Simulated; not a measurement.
# Charge state −1 of V_Li in LiF (Fm-3m), part 2 of 2

One charge state (−1) of a vacancy in LiF (Fm-3m), run in a cell of 54 host atoms with 1 Li taken out.

Plane-wave PAW DFT, PBEsol; relaxation and single points of a defect supercell at fixed charge in a uniform background.

So far: Starting point; Relaxation, PBEsol.

### Step 3. Levels and charges at this geometry

Level of this step: plane-wave PAW DFT, PBEsol; single point of a charged defect supercell on the structure relaxed with PBEsol; PAW set soft_1.

The relaxed structure is kept and the sampling changed to a 2×2×2 shifted mesh. This run also reports how far each state near the gap is spread.

The sampling is now a 2×2×2 shifted mesh.

qm1.point/input.yaml reads:

```yaml
crystal:
  checkpoint: "../qm1.relax.run"
  host: checkpoint
total_charge: -1
basis:
  ecutwfc: 420
  xc_grid: 2
hamiltonian:
  xc: pbesol
  pseudopotentials: { kind: paw, paw: { folder: soft_1 }, xc_functional: pbe }
kpoints:
  mp_grid: { grid: [2, 2, 2], shift: [0.5, 0.5, 0.5] }
scf:
  occupations: { method: fermi_dirac, width: 0.01 }
  max_iter: 80
output:
  forces: true
  eigenvalues: true
  charged_corrections:
    epsilon: 2.09
    static_epsilon: 9.46
    defect_position: [0.666667, 0.666667, 0.333333]
  eigenstates: { localisation: true }
  populations: true
  band_densities: [{ bands: [v1, v1] }, { bands: [c1, c1] }]
  write_density: true
  write_potential: true
  volumetric_format: npy
checkpoint:
  read: "../qm1.relax.run"
  write: "../qm1.point.run"
  compress: false
  write_wavefunctions: false
  write_every: 100000
```

Started as:

```sh
> dft run input.yaml --threads 4 --pin off --max-ram 7536MiB --backend cpu --events-out ev --progress --plain --runs-dir out
```

Numbers of over 12 decimals in the logs are rounded to 6 here.

The log of the run:

```text
[...]
crystal.checkpoint: the structure is that of <dir>, a `relax` run, at its step 4: its result, under pbesol at a charge of -1 e; 53 atoms read, 0 with a starting moment; crystal.structure_sha256 for this input is
[...]
Crystal: 53 atoms, lattice volume = 434.138 Å³
Basis set: ecut = 420 eV, 8441 PW (Γ), exchange–correlation on 120×120×120 points (8 copies of the dense FFT grid, shifted against one another)
Bands: 187, of which v1, the nominal top of the filled ones, is band 134 counted from 1 (133 counted from 0)
Symmetry: 1 space group operations
[...]
k-points: 4 of 8 (time reversal used)
[...]
iter 1 solved again at ethr=8.45e-7 eV; its pass at ethr=3.10e-3 eV (dr2=2.26e-3 eV) is discarded
[...]
SCF iter   5: F=-26966.473965 eV  HF=-26966.473965 eV  |F-HF|=3.80e-8  |Δ(HF+E_count)|=   4.97e-7  Δρ=4.45e-6  dr2=5.24e-8  ethr=3.73e-11  ⟨swp⟩=17.8  Hψ=5234  notcnv=0
SCF 1 converged in 5 iterations: F = -26966.473965 eV  dr2 = 5.24e-8
[...]
SCF converged after 5 iterations
Free energy (F): -26966.473965 eV
[...]
Internal energy: -26966.473965 eV  (E = F + TS)
E sigma→0 (E₀):  -26966.473965 eV
Fermi energy:    5.519191 eV
[...]
--- Forces (eV/Å), atoms counted from 1 ---
  atom   1  Li    -0.00001256     0.00041961     0.00263867
  atom   2  F     -0.00052193    -0.00076916     0.00079770
  [... 12 atoms left out ...]
  atom  15  Li     0.00158977     0.00139819     0.00176575
  [... 5 atoms left out ...]
  atom  21  Li     0.00017966    -0.00014152     0.00045521
  [... 6 atoms left out ...]
  atom  28  F      0.00267661     0.00181249     0.01087294
  [... 3 atoms left out ...]
  atom  32  F      0.00296473     0.01048161     0.00167843
  [... 1 atom left out ...]
  atom  34  F     -0.01018192    -0.00296597    -0.00158681
  [... 2 atoms left out ...]
  atom  37  Li    -0.00019581    -0.00034825    -0.00015202
  [... 1 atom left out ...]
  atom  39  Li     0.00177664     0.00160139     0.00191685
  [... 4 atoms left out ...]
  atom  44  F      0.01087749     0.00255969     0.00243258
  [... 1 atom left out ...]
  atom  46  F     -0.00316954    -0.01010526    -0.00163403
  [... 3 atoms left out ...]
  atom  50  F     -0.00307422    -0.00294720    -0.01109031
  [... 3 atoms left out ...]
  max |Σ_I F_I| component: 2.23e-6 eV/Å
--- Charged-cell corrections in eV (Makov–Payne, q = -1.000 e, ε = 2.090 of the electrons, 9.460 with the ions) ---
[...]
E_corr1          = +1.314032  (monopole, q²α_M/2εL)
  F Makov-Payne    = n/a  (the rows are of the electrons' constant alone; dft place-levels tells what screens the charge)
[...]
--- Band table (eV) ---
[...]
[... further k-points left out ...]
--- Löwdin populations: 53 sites ---
  site symbol       q [e]
     0     Li      2.2260
     1      F      7.7229
  [... 12 atoms left out ...]
    14     Li      2.2220
  [... 5 atoms left out ...]
    20     Li      2.2220
  [... 6 atoms left out ...]
    27      F      7.7321
  [... 3 atoms left out ...]
    31      F      7.7321
  [... 1 atom left out ...]
    33      F      7.7321
  [... 2 atoms left out ...]
    36     Li      2.2220
  [... 1 atom left out ...]
    38     Li      2.2220
  [... 4 atoms left out ...]
    43      F      7.7321
  [... 1 atom left out ...]
    45      F      7.7321
  [... 3 atoms left out ...]
    49      F      7.7321
  [... 3 atoms left out ...]
  spilling = 0.005998 (of n_electrons = 268.000000)
--- Band densities, each state counted as filled ---
  window                                       electrons  max residual (eV)  cut levels
  bands: [v1, v1]                               2.000000             3.0e-9           1
  bands: [c1, c1]                               2.000000             4.8e-4           0
```

The job ended after 30 s (4 threads of Arm Neoverse V1, shared host; peak memory 1.7 GiB).

Under PBEsol at a 2×2×2 shifted mesh the largest force component on this structure is 0.01 eV/Å.

From eigenstates.tsv, first k-point; energies on the run's zero. The participation number counts the atoms that a state is spread over, of 53; bands count from 0.

```tsv
spin	band	energy (eV)	occupation	participation	largest share on	share
both	128	0.738	2.00	20.3	F46	0.07
both	129	0.767	2.00	13.3	F50	0.11
both	130	0.917	2.00	10.3	F28	0.16
both	131	0.917	2.00	10.3	F46	0.19
both	132	0.943	2.00	12.8	F34	0.16
both	133	0.943	2.00	12.8	F32	0.13
both	134	10.066	0.00	52.8	F6	0.02
both	135	11.107	0.00	52.1	F6	0.02
both	136	11.494	0.00	44.3	F8	0.03
both	137	11.570	0.00	47.0	F6	0.04
both	138	11.595	0.00	42.2	F10	0.04
```

Under PBEsol at the first k-point of a 2×2×2 shifted mesh, the highest filled state is spread over 13 of 53 atoms, and the lowest empty one, 9.12 eV above it, is spread over 53 of 53 atoms.

Valence electrons by atom (Löwdin), nearest atoms first, with the excess over far atoms of the same element, which can also hold differences between inequivalent host sites (the log counts sites from 0):

```tsv
atom	distance from the centre (Å)	electrons	excess
F50	2.11	7.732	0.009
F34	2.11	7.732	0.009
F32	2.11	7.732	0.009
F46	2.11	7.732	0.009
F44	2.11	7.732	0.009
F28	2.11	7.732	0.009
Li39	2.75	2.222	-0.003
Li37	2.75	2.222	-0.003
```

Smooth density of the highest filled band in the ac plane at fractional y = 0.667, through the centre, with atoms of Li within 0.45 Å of it.

Ten steps, logarithmic in the rise over the least value, from '0' (-0.03 × 1e-3 Å⁻³) to '9' (2.70 × 1e-3 Å⁻³), each cell a mean:
```
334543211223443223233322
344554322223455333334432
444445432223344333434543
455344543343444323433443
345434553454334323442233
234554443345433334553222
123454433233323323444322
112344333223333322333222
222333223235665333223321
222344323346887534334542
232245433556899766535553
343224434678899878861543
344433334799878778986332
345443324799876568998532
234433333578875346888643
123223323157764224577632
333333323357886323578753
333444432347998645689975
323344542235899767779986
334343443340689878887886
344433333454057778998665
234542222355434557897644
223432222234323325776532
333332211223322333444333
```
Columns run along a (8.5 Å), rows up along c (8.5 Å). Atoms in or near the plane, at fractional coordinates: Li at (0.99, 0.01), Li at (0.99, 0.33), Li at (0.00, 0.67), Li at (0.33, 0.00), Li at (0.34, 0.33), Li at (0.34, 0.66), Li at (0.67, 0.01), Li at (0.67, 0.66).

Smooth density of the lowest empty band in the ac plane at fractional y = 0.667, through the centre, with atoms of Li within 0.45 Å of it.

Ten steps, logarithmic in the rise over the least value, from '_' (0.21 × 1e-2 Å⁻³) to '@' (1.06 × 1e-2 Å⁻³), each cell a mean:
```
##++##%%%%%%**++%%****##%%%%##==##++++######++--
****%%%%%%%%####++==**######%%##****############
%%%%%%%%%%%%%%%%######%%%%%%%%%%%%%%%%%%########
%%%%%%%%%%%%%%%%%%##%%%%%%%%%%%%%%%%%%%%%%####%%
%%%%%%%%%%%%%%%%%%######%%%%%%%%%%%%%%%%%%%%####
####%%%%%%%%%%##################%%%%%%%%%%##****
++**##%%%%%%**++==++########==++++##%%%%%%##==**
@@++##%%%%%%**##@@++++####**__%%%%++##%%%%##==%%
@@****##%%##**++@@%%..******--**@@**++######**++
====**########++..::::********::..__++########**
######%%########**++**######******++**##########
%%%%%%%%%%########****##########################
%%%%%%%%%%%%######****####%%%%%%################
##%%%%%%%%%%##++++****####%%%%%%%%%%######**++++
==##%%%%%%%%**++++__**####%%%%%%%%%%%%####++..**
%%++%%%%%%%%**##@@**==####%%%%%%%%%%%%####++--@@
%%++##%%%%%%##++%%##__**####%%%%%%%%%%%%##**--**
::==##%%%%%%%%##++--==**######%%%%%%%%%%##****--
**####%%%%##%%%%####**##########%%%%%%%%####****
######%%%%%%##%%############################****
########%%%%################****############****
++######%%##******##########==..==**********::::
++**########==**++**########..##**::******++--%%
@@==##%%%%##++@@@@==########==%%@@++++####**--@@
```
Columns run along a (8.5 Å), rows up along c (8.5 Å). Atoms in or near the plane, at fractional coordinates: Li at (0.99, 0.01), Li at (0.99, 0.33), Li at (0.00, 0.67), Li at (0.33, 0.00), Li at (0.34, 0.33), Li at (0.34, 0.66), Li at (0.67, 0.01), Li at (0.67, 0.66).

Electrostatic potential energy in the ac plane at fractional y = 0.667, through the centre, with atoms of Li within 0.45 Å of it. With pseudopotentials it is smooth inside the atoms' cores, unlike the true potential.

Ten even steps from '0' (-29 eV) to '9' (10 eV), each cell a mean:
```
037898730168997412689873
557899875478999765789987
888999988788999988889999
999999999999999999999999
999999889999998899999888
789998777899987788999866
368998533689984247899741
037998510278984003799850
016899730058986201689873
446899874368998633689987
888899988788999887889998
999999999899999999899999
999998888999999999999888
889998767899999999998866
478998522689999999999731
048998610279999999999830
027899740158999999999862
457899875468999999999986
888899998888999999999998
999999999999999999999999
899998889999988899999888
789998667899986568999865
368998423689984126898730
037998400379985002789840
```
Columns run along a (8.5 Å; values clipped at the 3rd and 97th percentile), rows up along c (8.5 Å). Atoms in or near the plane, at fractional coordinates: Li at (0.99, 0.01), Li at (0.99, 0.33), Li at (0.00, 0.67), Li at (0.33, 0.00), Li at (0.34, 0.33), Li at (0.34, 0.66), Li at (0.67, 0.01), Li at (0.67, 0.66).

### Step 4. One more run at this charge

The first relaxation is repeated from another random start, with a change in its input.

qm1.try0/input.yaml reads:

```yaml
crystal:
  lattice:
    - [0.0, 6.00988155, 6.00988155]
    - [6.00988155, 0.0, 6.00988155]
    - [6.00988155, 6.00988155, 0.0]
  atoms:
    - { symbol: Li, position: [0.0, 0.0, 0.0] }
    - { symbol: F, position: [0.16666667, 0.16666667, 0.16666667] }
[... 6 atom lines left out ...]
    - { symbol: Li, position: [0.0, 0.33333333, 0.33333333] }
[... 3 atom lines left out ...]
    - { symbol: Li, position: [0.0, 0.66666667, 0.0] }
[... 14 atom lines left out ...]
    - { symbol: F, position: [0.5, 0.5, 0.5] }
[... 3 atom lines left out ...]
    - { symbol: F, position: [0.5, 0.83333333, 0.16666667] }
    - { symbol: Li, position: [0.33333333, 0.66666667, 0.33333333] }
    - { symbol: F, position: [0.5, 0.83333333, 0.5] }
    - { symbol: Li, position: [0.33333333, 0.66666667, 0.66666667] }
[... 3 atom lines left out ...]
    - { symbol: Li, position: [0.66666667, 0.0, 0.33333333] }
[... 4 atom lines left out ...]
    - { symbol: F, position: [0.83333333, 0.5, 0.16666667] }
    - { symbol: Li, position: [0.66666667, 0.33333333, 0.33333333] }
    - { symbol: F, position: [0.83333333, 0.5, 0.5] }
[... 3 atom lines left out ...]
    - { symbol: F, position: [0.83333333, 0.83333333, 0.16666667] }
[... 2 atom lines left out ...]
    - { symbol: F, position: [0.83333333, 0.83333333, 0.83333333] }
  host:
    repeats: [3, 3, 3]
    atoms:
      - { symbol: Li, position: [0.0, 0.0, 0.0] }
      - { symbol: F, position: [0.5, 0.5, 0.5] }
total_charge: -1
basis:
  ecutwfc: 420
  xc_grid: 2
hamiltonian:
  xc: pbesol
  pseudopotentials: { kind: paw, paw: { folder: soft_1 }, xc_functional: pbe }
kpoints:
  mp_grid: { grid: [1, 1, 1], shift: [0.25, 0.25, 0.25] }
scf:
  occupations: { method: fixed }
  max_iter: 80
output:
  forces: true
  charged_corrections:
    epsilon: 2.09
    static_epsilon: 9.46
    defect_position: [0.666667, 0.666667, 0.333333]
relax:
  f_tol: 0.1
  max_steps: 40
  random_displacement: { amplitude: 0.05, seed: 2349 }
```

The log of the run:

```text
[...]
Crystal: 53 atoms, lattice volume = 434.138 Å³
Basis set: ecut = 420 eV, 8441 PW (Γ), exchange–correlation on 120×120×120 points (8 copies of the dense FFT grid, shifted against one another)
Bands: 187, of which v1, the nominal top of the filled ones, is band 134 counted from 1 (133 counted from 0)
Symmetry: 1 space group operations
k-points: 1
[...]
SCF iter   1: F=—  HF=-26963.881764 eV  |F-HF|=—  |Δ(HF+E_count)|=         —  Δρ=6.53e-2  dr2=1.12e1  ethr=3.10e-3  ⟨swp⟩=5.0  Hψ=597  notcnv=0  defer=44
[...]
SCF iter   3: F=—  HF=-26964.960767 eV  |F-HF|=—  |Δ(HF+E_count)|=   6.06e-1  Δρ=1.33e-2  dr2=5.35e-1  ethr=9.95e-4  ⟨swp⟩=3.0  Hψ=232  notcnv=0  defer=35
automatic band count: iteration 3 solves 171 bands in place of 187: the levels show a gap, and the empty bands left out lie too high to hold charge; the band table lists the bands solved (type scf.n_extra_bands for more)
SCF iter   4: F=—  HF=-26965.043365 eV  |F-HF|=—  |Δ(HF+E_count)|=   8.26e-2  Δρ=2.16e-3  dr2=1.04e-2  ethr=2.00e-4  ⟨swp⟩=2.0  Hψ=226  notcnv=0  defer=35
[...]
SCF iter   8: F=-26965.053513 eV  HF=-26965.053515 eV  |F-HF|=1.97e-6  |Δ(HF+E_count)|=   7.49e-6  Δρ=3.77e-5  dr2=3.67e-6  ethr=3.44e-9  ⟨swp⟩=2.0  Hψ=454  notcnv=0
SCF 1 converged in 8 iterations: F = -26965.053513 eV  dr2 = 3.67e-6
[...]
relax step   1: F+E_penalty+E_count = -26965.05351316 eV  Δ(F+E_penalty+E_count) = +0.000e0 eV  max|allowed force component| = 1.203e0 eV/Å  Δτ_max = 0.0000 Å  (8 SCF iters, dr2 threshold 1.00e-4 eV, accepted)
[...]
atom  34  F     -0.00847668     0.00563232     0.00401504
  atom  35  Li    -0.00885826    -0.00004293     0.01002125
  [... 8 atoms left out ...]
  atom  44  F      0.00711239    -0.00490607    -0.00679973
  atom  45  Li     0.00869730     0.00157062     0.01334369
  atom  46  F      0.00654345    -0.00865444     0.00362089
  atom  47  Li     0.00078286    -0.01097013     0.01111438
  [... 2 atoms left out ...]
  atom  50  F      0.00768126     0.00306430    -0.00896006
  [... 1 atom left out ...]
  atom  52  Li    -0.00687692    -0.00761355    -0.00384445
  [... 1 atom left out ...]
  max |Σ_I F_I| component: 7.74e-6 eV/Å
--- Charged-cell corrections in eV (Makov–Payne, q = -1.000 e, ε = 9.460) ---
[...]
E_corr1          = +0.290309  (monopole, q²α_M/2εL)
[...]
--- Band table (eV) ---
[...]
--- Relaxed structure (4 steps of the walk, 4 accepted, 0 SCFs on fresh bases) ---
  F+E_penalty+E_count = -26966.18006610 eV   max|allowed force component| = 2.085e-2 eV/Å
  atoms:
    - { symbol: Li, position: [-0.001402, 0.000707, -6.550525676606765e-5] }
    - { symbol: F, position: [0.165613, 0.167189, 0.166377] }
    [... 25 atoms left out ...]
    - { symbol: F, position: [0.489698, 0.491199, 0.509289] }
    [... 3 atoms left out ...]
    - { symbol: F, position: [0.489544, 0.843133, 0.157464] }
    [... 1 atom left out ...]
    - { symbol: F, position: [0.489634, 0.843137, 0.509212] }
    - { symbol: Li, position: [0.341209, 0.667109, 0.657704] }
    [... 8 atoms left out ...]
    - { symbol: F, position: [0.841504, 0.491389, 0.157393] }
    - { symbol: Li, position: [0.665516, 0.343192, 0.333352] }
    - { symbol: F, position: [0.841688, 0.491249, 0.509101] }
    - { symbol: Li, position: [0.665700, 0.342738, 0.657631] }
    [... 2 atoms left out ...]
    - { symbol: F, position: [0.841490, 0.843188, 0.157307] }
    [... 1 atom left out ...]
    - { symbol: Li, position: [0.665738, 0.667241, 0.656895] }
    [... 1 atom left out ...]
[key lines of the parts left out:]
SCF converged after 4 iterations
Free energy (F): -26966.180066 eV
Fermi energy:    0.966639 eV
```

It took 14 s on 4 threads; peak memory 0.74 GiB.

What was changed: loose forces. The energy moves by 0.7 meV alone, so this change doesn't matter here.

From the caveats of place-levels on the PBEsol run of this state at a 2×2×2 shifted mesh, each cut to its opening words:

- charge −1: it parts from the run at its places by a charge that spreads by about 2.5 Å along one vector (1.2 Å or more is wide), by its potential at epsilon 2.09, taken [...]
- charge −1: its alignment with the host at atomic sites is doubtful: the cell is too small to show whether the defect's potential has decayed: take a larger one

### Step 5. What came out

```
charge                                                                 : −1
total moment                                                           : none, the run has no spin polarisation
energy gained in the first finished relaxation of this state as set up : 0.82 eV, from the randomly displaced start
largest displacement from the ideal sites                              : 0.11 Å
atoms nearest to the centre                                            : F 2.11, F 2.11, F 2.11, F 2.11, F 2.11, F 2.11 Å
highest filled state at the first k-point                              : spread over 13 of 53 atoms
lowest empty state at the first k-point                                : 9.12 eV above it, spread over 53 of 53 atoms
```

What this shows: At charge −1 the cell relaxes by 0.82 eV from its start (a figure that depends in part on that start) in its first finished relaxation; after the last one (PBEsol) atoms stand up to 0.11 Å from the ideal sites; at the first k-point the highest filled state is spread over 13 of 53 atoms and the lowest empty one lies 9.12 eV above it. place-levels (PBEsol) holds charge −1 at 0 μB, and puts (0/−1) at 0.34 eV above the valence top, with a gap of 9.06 eV. The energy fell by 0.823 eV from the randomly displaced start; against the sites as typed, F28 ends farthest off, by 0.11 Å, once the mean shift is taken out. Against a neutral run at the same places, place-levels reads the difference in charge as wide (2.48 Å where it is widest against the cell, wide from 1.20 Å); the carrier so read can be that of either run. What this leaves open: the images are only 8.5 Å apart; PBEsol makes the gap too small and tends to spread out bound carriers.

[Logs are printed without paths, hosts, clocks, repeated set-up lines and the standing remarks that a program may print on its own settings, such as how far it seeks lower states.]

[Hosts, paths, dates, database ids (printed as entryN), source tags and the programs' standing remarks are cut or masked in the printed files.]

[A defect's name tells the site on which it was built; relaxed atoms can leave that site.]

[For some hosts the program warned that the k-mesh of the response run may be too coarse for force constants and the static dielectric constant; such warnings are not shown here.]
